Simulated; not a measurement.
## Quasi-harmonic thermodynamics of Mg3Sb2 (P-3m1)

How much does Mg3Sb2 expand with temperature?

Method: DFT PBE, scalar-relativistic, plane waves, PAW; PAW set soft_1, in the first sound run; inputs show where later runs differ.

The database entry behind the starting cell differs from later determinations by our own check (about 0.5 % long), so it need not match the best structure at ambient conditions.

## (1) The starting structure

Symmetry: P-3m1, No. 164, trigonal system. The conventional cell has a = 4.582 Å, b = 4.582 Å, c = 7.244 Å, α = 90.00°, β = 90.00°, γ = 120.00°. Mg has 4 Sb at 2.82 to 2.86 Å nearest. Mg has 6 Sb at 3.15 Å nearest. Sb has 7 Mg at 2.82 to 3.15 Å nearest. Farther neighbours are not listed.

## (2) A first coarse run

Before spending time, one coarse run tells the gap and the pressure of the starting cell.

Input file input.yaml:

```yaml
crystal:
  lattice:
    - [4.582, 0.0, 0.0]
    - [-2.291, 3.9681284001, 0.0]
    - [0.0, 0.0, 7.244]
  atoms:
    - { symbol: Mg, position: [0.3333333333, 0.6666666667, 0.63] }
    - { symbol: Mg, position: [0.6666666667, 0.3333333333, 0.37] }
    - { symbol: Mg, position: [0.0, 0.0, 0.0] }
    - { symbol: Sb, position: [0.3333333333, 0.6666666667, 0.235] }
    - { symbol: Sb, position: [0.6666666667, 0.3333333333, 0.765] }
kpoints:
  mp_grid: { grid: [6, 6, 4] }
hamiltonian:
  xc: pbe
  pseudopotentials: { kind: paw, paw: { folder: soft_1 } }
scf:
  occupations: { method: gaussian, width: 0.1 }
  lower_state_search: "off"
output:
  forces: true
  stress: true
  eigenvalues: true
```

Run with:

```
> dft run input.yaml --threads 8 --pin off --max-ram 16384MiB --backend cpu --events-out ev --progress --plain --runs-dir out
```

Numbers of over 12 decimals in the logs are rounded to 6 here.

What it wrote:

```text
Engine: dft, aarch64-unknown-linux-gnu
Pseudopotentials: kind: paw
Pseudopotential: Mg, paw, valence charge 10, recommended cutoff 420 eV (normal), soft_1/Mg.paw
Pseudopotential: Sb, paw, valence charge 15, recommended cutoff 420 eV (normal), soft_1/Sb.paw
Functional definition: PBE
  parameter kappa = 0.804
  parameter beta = 0.066725
  exchange = pbe_x(kappa = kappa, mu = beta*pi^2/3)
  correlation = pbe_c(beta = beta)
Crystal: 5 atoms, lattice volume = 131.710 Å³
Basis set: ecut = 420 eV, 2599 PW (Γ), exchange–correlation on 64×64×100 points (8 copies of the dense FFT grid, shifted against one another)
Bands: 36, of which v1, the nominal top of the filled ones, is band 30 counted from 1 (29 counted from 0)
Symmetry: 12 space group operations
Space group: P-3m1 (ITA 164), of the structure as read, at distance tolerance 5.1e-5 Å
k-points: 24 of 144
Non-local potential: Mg, projectors of the file, l = 0: 3, l = 1: 2, l = 2: 1
Non-local potential: Sb, projectors of the file, l = 0: 2, l = 1: 2, l = 2: 2, l = 3: 1
PAW form: soft (Blöchl's): semilocal exchange-correlation on the pseudo side does not see the compensation charge
PAW one-centre angular grid: Mg, 110 points (default); XC on 64 Gauss nodes
PAW one-centre angular grid: Sb, 590 points (default); XC on 64 Gauss nodes
Initial density: superposition of atomic densities (chi_scale 0.1, normalization cell, long waves kept (reshape's long-wave potential 0.05 eV rms))
Initial wavefunctions: pseudopotential atomic-orbital guess
Functional: x = pbe(κ = 0.804, μ = 0.219515), c = pbe(β = 0.066725)
SCF iter   1: F=—  HF=-18742.524532 eV  |F-HF|=—  |Δ(HF+E_count)|=         —  Δρ=2.91e-2  dr2=1.35e0  ethr=3.10e-3  ⟨swp⟩=8.1  Hψ=4022  notcnv=0
preconditioner: auto → Resta (q_TF=auto, 2.393 Å⁻¹)  ε∞=4.3  [insulator: Δε(μ)=0.226 eV  Ē_g=7.153 eV  σ=0.100 eV  W_gap=0.88  n_scr=34 (ndim 8)  ℏωp=12.9 eV  f_vac=0.003  D(μ)=0.06/eV (n_scr^D=0)  ε∞_Penn≈4.3]
SCF iter   2: F=—  HF=-18742.340596 eV  |F-HF|=—  |Δ(HF+E_count)|=   1.84e-1  Δρ=1.48e-2  dr2=2.53e-1  ethr=2.24e-3  ⟨swp⟩=4.0  Hψ=1796  notcnv=0  defer=34
SCF iter   3: F=—  HF=-18742.386567 eV  |F-HF|=—  |Δ(HF+E_count)|=   4.60e-2  Δρ=4.77e-3  dr2=3.26e-2  ethr=4.22e-4  ⟨swp⟩=2.2  Hψ=1069  notcnv=0  defer=34
SCF iter   4: F=—  HF=-18742.394772 eV  |F-HF|=—  |Δ(HF+E_count)|=   8.21e-3  Δρ=7.04e-4  dr2=8.61e-4  ethr=5.44e-5  ⟨swp⟩=2.0  Hψ=1004  notcnv=0  defer=34
SCF iter   5: F=—  HF=-18742.395378 eV  |F-HF|=—  |Δ(HF+E_count)|=   6.05e-4  Δρ=1.99e-4  dr2=9.08e-5  ethr=1.43e-6  ⟨swp⟩=2.5  Hψ=1438  notcnv=0  defer=10
automatic band count: iteration 5 solves 35 bands in place of 36: the levels show a gap, and the empty bands left out lie too high to hold charge; the band table lists the bands solved (type scf.n_extra_bands for more)
SCF iter   6: F=—  HF=-18742.395418 eV  |F-HF|=—  |Δ(HF+E_count)|=   3.98e-5  Δρ=7.12e-5  dr2=1.37e-5  ethr=1.51e-7  ⟨swp⟩=2.0  Hψ=1498  notcnv=0  defer=10
SCF iter   7: F=—  HF=-18742.395436 eV  |F-HF|=—  |Δ(HF+E_count)|=   1.85e-5  Δρ=1.92e-5  dr2=8.29e-7  ethr=2.28e-8  ⟨swp⟩=2.0  Hψ=1023  notcnv=0  defer=10
SCF iter   8: F=-18742.395437 eV  HF=-18742.395437 eV  |F-HF|=7.26e-9  |Δ(HF+E_count)|=   1.06e-6  Δρ=4.90e-6  dr2=3.80e-8  ethr=1.67e-10  ⟨swp⟩=9.0  Hψ=3910  notcnv=0
SCF 1 converged in 8 iterations: F = -18742.395437 eV  dr2 = 3.80e-8
  greatest PAW one-centre occupation: 1.000 electrons in one spin orbital (limit 2), on the Mg atom at site 1 (counted from 0), in its partial waves of l = 0
SCF converged after 8 iterations
Free energy (F): -18742.395437 eV
Harris-Foulkes:  -18742.395437 eV  (|F-HF|=7.26e-9)
Internal energy: -18742.395301 eV  (E = F + TS)
E sigma→0 (E₀):  -18742.395369 eV
Entropy (-TS):   -0.000136 eV (-0.027 meV/atom)
Fermi energy:    7.400612 eV
--- Per-component energies (eV) ---
  E_band       = -1428.839332
  E_kinetic    = 538.311261
  E_local      = -8595.922083  (includes V_loc(G=0)·N_el)
  E_nonlocal   = 1368.873605
  E_hartree    = 3201.181061
  E_xc         = -275.729305
  E_vxc        = -282.623420  (∫ρ·V_xc dr)
  E_paw        = -9998.679424  (= ΣΔE_a)
  E_vpaw       = -859.826160  (= ΣTr[D̂ρ^β])
  E_aug_tail   = -0.000191  (compensation charges beyond the density's cutoff)
  E_ewald      = -4980.430225
  E_smearing   = -0.000136  (= −TS)
  E_closure    = 0.000000  (closes the sum)
  Σ components = -18742.395437   (vs F -18742.395437, Δ=0.00e0)
--- Forces (eV/Å), atoms counted from 1 ---
  atom   1  Mg    -0.00000000    -0.00000000     0.15363074
  atom   2  Mg    -0.00000000     0.00000000    -0.15363074
  atom   3  Mg     0.00000000    -0.00000000     0.00000000
  atom   4  Sb    -0.00000000     0.00000000    -0.47634778
  atom   5  Sb     0.00000000    -0.00000000     0.47634778
  max |Σ_I F_I| component: 5.55e-17 eV/Å
--- Stress (GPa, compression-positive) ---
        0.688530       0.000000      -0.000000
        0.000000       0.688530       0.000000
       -0.000000       0.000000       1.326053
  P = ⅓ Tr σ = 0.9010 GPa (9.010 kbar)
--- Band table (eV; the first three rows and the last of 24) ---
  k-point 0: bands = [... 26 lower, 6.2381, 6.9517, 6.9517, 7.2663, 8.4347, 8.6131, 10.4246, 10.4246, ... 1 higher]
  k-point 1: bands = [... 26 lower, 6.3291, 6.3291, 6.8503, 6.8503, 8.7646, 9.2372, 10.2158, 10.2158, ... 1 higher]
  k-point 2: bands = [... 26 lower, 6.4998, 6.4998, 6.6674, 6.6674, 9.1431, 9.2273, 10.1129, 10.1129, ... 1 higher]
  k-point 23: bands = [... 26 lower, 3.4650, 3.9739, 6.3283, 6.3283, 9.2207, 9.2207, 9.7588, 9.9284, ... 1 higher]
```

Elapsed: 0.87 s, on 8 threads of Arm Neoverse V2, shared host; peak memory 0.52 GiB.

In the SCF lines HF is the Harris–Foulkes energy and dr2 the Hartree energy of the density residual, in eV; the loop may stop once dr2 is under the threshold and the program's other checks hold. Hψ counts applications of the Hamiltonian.

Numbers from this step:

* pressure: 0.9010 GPa
* volume per atom: 26.34 Å³/atom
* gap on the k-mesh: 0.2890 eV

Force by atom:

```
atom  x (eV/Å)  y (eV/Å)  z (eV/Å)   size
 Mg1     0.000     0.000     0.154  0.154
 Mg2     0.000     0.000    -0.154  0.154
 Mg3     0.000     0.000     0.000  0.000
 Sb4     0.000     0.000    -0.476  0.476
 Sb5     0.000     0.000     0.476  0.476
```

The start is under 0.90 GPa at this level and looks like an insulator or semiconductor on this mesh.

## (3) Relaxation

The vibrations must be taken about the equilibrium of this functional, not about the starting cell, so the structure is relaxed.

input.yaml, the sections that differ from step 2:

```yaml
kpoints:
  mp_grid: { grid: [9, 9, 6] }
scf:
  occupations: { method: gaussian, width: 0.01 }
  lower_state_search: "off"
relax:
  adjacent_minimum: "off"
  f_tol: 0.005
  max_steps: 80
  cell: { stress_tol: 0.05 }
# crystal, hamiltonian, output: as in step 2
```

What it wrote:

```text
[...]
Crystal: 5 atoms, lattice volume = 131.710 Å³
Basis set: ecut = 420 eV, 2599 PW (Γ), exchange–correlation on 64×64×100 points (8 copies of the dense FFT grid, shifted against one another)
Bands: 36, of which v1, the nominal top of the filled ones, is band 30 counted from 1 (29 counted from 0)
Symmetry: 12 space group operations
[...]
k-points: 62 of 486
[...]
SCF iter   1: F=—  HF=-18742.537979 eV  |F-HF|=—  |Δ(HF+E_count)|=         —  Δρ=2.91e-2  dr2=1.34e0  ethr=3.10e-3  ⟨swp⟩=8.2  Hψ=10645  notcnv=0
[...]
SCF iter   8: F=-18742.407754 eV  HF=-18742.407754 eV  |F-HF|=1.88e-8  |Δ(HF+E_count)|=   1.03e-6  Δρ=4.13e-6  dr2=2.62e-8  ethr=1.67e-10  ⟨swp⟩=11.8  Hψ=10980  notcnv=0
SCF 1 converged in 8 iterations: F = -18742.407754 eV  dr2 = 2.62e-8
[...]
relax step   1: F+E_penalty+E_count = -18742.40775418 eV  Δ(F+E_penalty+E_count) = +0.000e0 eV  max|allowed force component| = 4.783e-1 eV/Å  Δτ_max = 0.0000 Å  P = +0.902 GPa  Ω = 131.710 Å³  (8 SCF iters, dr2 threshold 1.00e-7 eV, accepted)
Crystal: 5 atoms, lattice volume = 133.590 Å³
Basis set: ecut = 420 eV, 2659 PW (Γ), exchange–correlation on 64×64×100 points (8 copies of the dense FFT grid, shifted against one another)
[...]
iter 1 solved again at ethr=4.31e-5 eV; its pass at ethr=3.10e-3 eV (dr2=2.59e-2 eV) is discarded
[...]
SCF iter   6: F=-18742.418468 eV  HF=-18742.418467 eV  |F-HF|=1.99e-7  |Δ(HF+E_count)|=   1.33e-6  Δρ=9.15e-6  dr2=2.09e-7  ethr=8.33e-10  ⟨swp⟩=7.1  Hψ=10680  notcnv=0
SCF 2 converged in 6 iterations: F = -18742.418468 eV  dr2 = 2.09e-7
relax step   2: F+E_penalty+E_count = -18742.41846753 eV  Δ(F+E_penalty+E_count) = -1.071e-2 eV  max|allowed force component| = 3.684e-1 eV/Å  Δτ_max = 0.1296 Å  P = -0.456 GPa  Ω = 133.590 Å³  energy of the carried Pulay correction = -1.050e-4 eV  (6 SCF iters, dr2 threshold 5.00e-7 eV, accepted)
Crystal: 5 atoms, lattice volume = 133.148 Å³
Basis set: ecut = 420 eV, 2647 PW (Γ), exchange–correlation on 64×64×100 points (8 copies of the dense FFT grid, shifted against one another)
[...]
SCF iter   5: F=-18742.444656 eV  HF=-18742.444656 eV  |F-HF|=3.44e-7  |Δ(HF+E_count)|=   2.00e-6  Δρ=1.26e-5  dr2=3.81e-7  ethr=8.33e-10  ⟨swp⟩=5.2  Hψ=10814  notcnv=0
SCF 3 converged in 5 iterations: F = -18742.444656 eV  dr2 = 3.81e-7
relax step   3: F+E_penalty+E_count = -18742.44465634 eV  Δ(F+E_penalty+E_count) = -2.619e-2 eV  max|allowed force component| = 2.870e-2 eV/Å  Δτ_max = 0.0584 Å  P = -0.063 GPa  Ω = 133.148 Å³  energy of the carried Pulay correction = -8.042e-5 eV  (5 SCF iters, dr2 threshold 5.00e-7 eV, accepted)
[...]
relax step   4: F+E_penalty+E_count = -18742.44483384 eV  Δ(F+E_penalty+E_count) = -1.775e-4 eV  max|allowed force component| = 3.979e-3 eV/Å  Δτ_max = 0.0044 Å  P = +0.020 GPa  Ω = 132.950 Å³  energy of the carried Pulay correction = -6.940e-5 eV  (5 SCF iters, dr2 threshold 5.15e-8 eV, accepted)
[...]
SCF iter   6: F=-18742.444905 eV  HF=-18742.444905 eV  |F-HF|=7.28e-12  |Δ(HF+E_count)|=  7.28e-12  Δρ=4.53e-8  dr2=7.72e-12  ethr=1.00e-12  ⟨swp⟩=4.0  Hψ=7237  notcnv=0
SCF 5 converged in 6 iterations: F = -18742.444905 eV  dr2 = 7.72e-12
relax step   5: F+E_penalty+E_count = -18742.44490463 eV  Δ(F+E_penalty+E_count) = -7.079e-5 eV  max|allowed force component| = 3.969e-3 eV/Å  Δτ_max = 0.0000 Å  P = +0.019 GPa  Ω = 132.950 Å³  stress off target by 2.60e-2 GPa  SCF on the basis re-selected at this cell (its energy is not comparable with the rows above)  (6 SCF iters)
basis re-selected at this cell: Δ(F+E_penalty+E_count) = -7.079e-5 eV, ΔP = -0.000 GPa vs the last step (what re-selecting the basis moved, of the pressure what is left beyond the Pulay correction that the steps carried, after the strain that the cell walked since its last selection, with what the two solves' SCF thresholds leave and, on support functions, any second-order correction that the steps lacked; it is no m [...]
SCF converged after 6 iterations
Free energy (F): -18742.444905 eV
[...]
Internal energy: -18742.444905 eV  (E = F + TS)
E sigma→0 (E₀):  -18742.444905 eV
Fermi energy:    7.305334 eV
[...]
--- Forces (eV/Å), atoms counted from 1 ---
  atom   1  Mg    -0.00000000     0.00000000     0.00395618
  atom   2  Mg     0.00000000    -0.00000000    -0.00395618
  atom   3  Mg    -0.00000000     0.00000000     0.00000000
  atom   4  Sb     0.00000000     0.00000000     0.00396881
  atom   5  Sb    -0.00000000     0.00000000    -0.00396881
  max |Σ_I F_I| component: 4.63e-18 eV/Å
--- Stress (GPa, compression-positive) ---
        0.025964       0.000000       0.000000
        0.000000       0.025964       0.000000
        0.000000       0.000000       0.006445
  P = ⅓ Tr σ = 0.0195 GPa (0.195 kbar)
--- Band table (eV; the first three rows and the last of 62) ---
  k-point 0: bands = [... 26 lower, 6.1774, 6.8655, 6.8655, 7.2468, 8.2718, 8.4517, 10.3080, 10.3080, ... 2 higher]
  k-point 1: bands = [... 26 lower, 6.2199, 6.4694, 6.8184, 6.8184, 8.5214, 8.8441, 10.1738, 10.1738, ... 2 higher]
  k-point 2: bands = [... 26 lower, 6.3390, 6.3390, 6.6888, 6.6888, 8.7354, 9.2064, 10.0122, 10.0122, ... 2 higher]
  k-point 61: bands = [... 26 lower, 3.3094, 3.9943, 6.2784, 6.2784, 9.0090, 9.0090, 9.7644, 9.7902, ... 2 higher]
--- Relaxed structure (4 steps of the walk, 4 accepted, 1 SCFs on fresh bases) ---
  F+E_penalty+E_count = -18742.44490463 eV   max|allowed force component| = 3.969e-3 eV/Å   (the final SCF, on the basis selected at the relaxed cell)
  cell:  # Å, volume = 132.9498 Å³
    - [4.594136, 0.0, 3.956132707515693e-18]
    - [-2.297068, 3.978638, -1.978066353757847e-18]
    - [6.254523206763247e-18, 0, 7.273602]
  atoms:
    - { symbol: Mg, position: [0.333333, 0.666667, 0.631987] }
    - { symbol: Mg, position: [0.666667, 0.333333, 0.368013] }
    - { symbol: Mg, position: [0, 0, -7.663052351084737e-19] }
    - { symbol: Sb, position: [0.333333, 0.666667, 0.225619] }
    - { symbol: Sb, position: [0.666667, 0.333333, 0.774381] }
```

It took 9.6 s on 8 threads; peak memory 0.66 GiB.

Relaxation path:

```csv
step,energy less that of the first step (eV),largest force component (eV/Å),pressure (GPa),volume (Å³)
1,0.0000,0.4783,0.90,131.71
2,-0.0107,0.3684,-0.46,133.59
3,-0.0369,0.0287,-0.06,133.15
4,-0.0371,0.0040,0.02,132.95
5*,-0.0372,0.0040,0.02,132.95
```

Relaxation steps marked * repeat the geometry before them on a plane-wave basis chosen anew for their cell, so energy and pressure can jump there.

The run keeps the 12 symmetry operations that it works with, so distortions that break them were not tested.

```
conventional cell, symmetrised  before  after  change
                         a (Å)   4.582  4.594  +0.3 %
                         b (Å)   4.582  4.594  +0.3 %
                         c (Å)   7.244  7.274  +0.4 %
              volume (Å³/atom)   26.34  26.59  +0.9 %
```

The atoms that moved most (Å, as changes of fractional coordinates times the final cell):

| atom | dx | dy | dz | length |
| --- | --- | --- | --- | --- |
| Sb5 | 0.000 | 0.000 | 0.068 | 0.068 |
| Sb4 | 0.000 | 0.000 | -0.068 | 0.068 |
| Mg1 | 0.000 | 0.000 | 0.014 | 0.014 |
| Mg2 | 0.000 | 0.000 | -0.014 | 0.014 |

The relaxed structure:

```cif
data_structure
_symmetry_space_group_name_H-M 'P 1'
_symmetry_Int_Tables_number 1
_cell_length_a 4.5941
_cell_length_b 4.5941
_cell_length_c 7.2736
_cell_angle_alpha 90.000
_cell_angle_beta 90.000
_cell_angle_gamma 120.000
_cell_volume 132.95
loop_
_atom_site_label
_atom_site_type_symbol
_atom_site_fract_x
_atom_site_fract_y
_atom_site_fract_z
_atom_site_occupancy
Mg1 Mg 0.33333 0.66667 0.63199 1
Mg2 Mg 0.66667 0.33333 0.36801 1
Mg3 Mg 0.00000 0.00000 0.00000 1
Sb4 Sb 0.33333 0.66667 0.22562 1
Sb5 Sb 0.66667 0.33333 0.77438 1
```

Numbers from this step:

- pressure: 0.01946 GPa
- gap on the k-mesh: 0.1185 eV
- volume per atom: 26.59 Å³/atom

The relaxation ends with a largest force component of 0.0040 eV/Å and a pressure of 0.02 GPa.

## (4) Tight relaxation

The relaxation is repeated with tighter thresholds on force and stress, since phonons are sensitive to what is left; a change of mesh or smearing in the input moves the cell too.

input.yaml, the sections that differ from step 3:

```yaml
crystal:
  lattice:
    - [4.5941355871, 0.0, 0.0]
    - [-2.2970677935, 3.9786381268, 0.0]
    - [0.0, 0.0, 7.2736021921]
  atoms:
    - { symbol: Mg, position: [0.3333333333, 0.6666666667, 0.6319872917] }
    - { symbol: Mg, position: [0.6666666667, 0.3333333333, 0.3680127083] }
    - { symbol: Mg, position: [0.0, 0.0, 0.0] }
    - { symbol: Sb, position: [0.3333333333, 0.6666666667, 0.2256187785] }
    - { symbol: Sb, position: [0.6666666667, 0.3333333333, 0.7743812215] }
kpoints:
  mp_grid: { grid: [10, 10, 6] }
relax:
  adjacent_minimum: "off"
  f_tol: 0.001
  max_steps: 60
  cell: { stress_tol: 0.01 }
# hamiltonian, scf, output: as in step 3
```

What it wrote:

```text
[...]
Crystal: 5 atoms, lattice volume = 132.950 Å³
Basis set: ecut = 420 eV, 2647 PW (Γ), exchange–correlation on 64×64×100 points (8 copies of the dense FFT grid, shifted against one another)
Bands: 36, of which v1, the nominal top of the filled ones, is band 30 counted from 1 (29 counted from 0)
Symmetry: 12 space group operations
[...]
k-points: 72 of 600
[...]
cell:  # Å, volume = 133.0269 Å³
    - [4.595568, -2.8876418133525e-11, 0]
    - [-2.297784, 3.979878, 0]
    - [0, 0, 7.273283]
  atoms:
    - { symbol: Mg, position: [0.333333, 0.666667, 0.632187] }
    - { symbol: Mg, position: [0.666667, 0.333333, 0.367813] }
    - { symbol: Mg, position: [0, 0, 0] }
    - { symbol: Sb, position: [0.333333, 0.666667, 0.225741] }
    - { symbol: Sb, position: [0.666667, 0.333333, 0.774259] }
[key lines of the parts left out:]
SCF converged after 7 iterations
Free energy (F): -18742.445481 eV
Fermi energy:    7.296019 eV
P = ⅓ Tr σ = -0.0009 GPa (-0.009 kbar)
```

Run time: 8.7 s. Hardware: 8 threads; peak memory 0.69 GiB; 65 s of CPU time.

Little changed from the start: no atom moved by 0.005 Å and no cell edge by 0.1 %.

Numbers from this step:

| Item | Value |
| --- | --- |
| pressure | -9.06e-4 GPa |
| gap on the k-mesh | 0.1082 eV |
| volume per atom | 26.61 Å³/atom |

The residual pressure is -9.1e-4 GPa, small enough for phonons.

[end of part 1 of 3]

[Logs are printed without paths, hosts, clocks, repeated set-up lines and the standing remarks that a program may print on its own settings, such as how far it seeks lower states.]

[Hosts, paths, dates, database ids (printed as entryN), source tags and the programs' standing remarks are cut or masked in the printed files.]

[A step with changed settings may run another functional than the one named; its input shows which.]
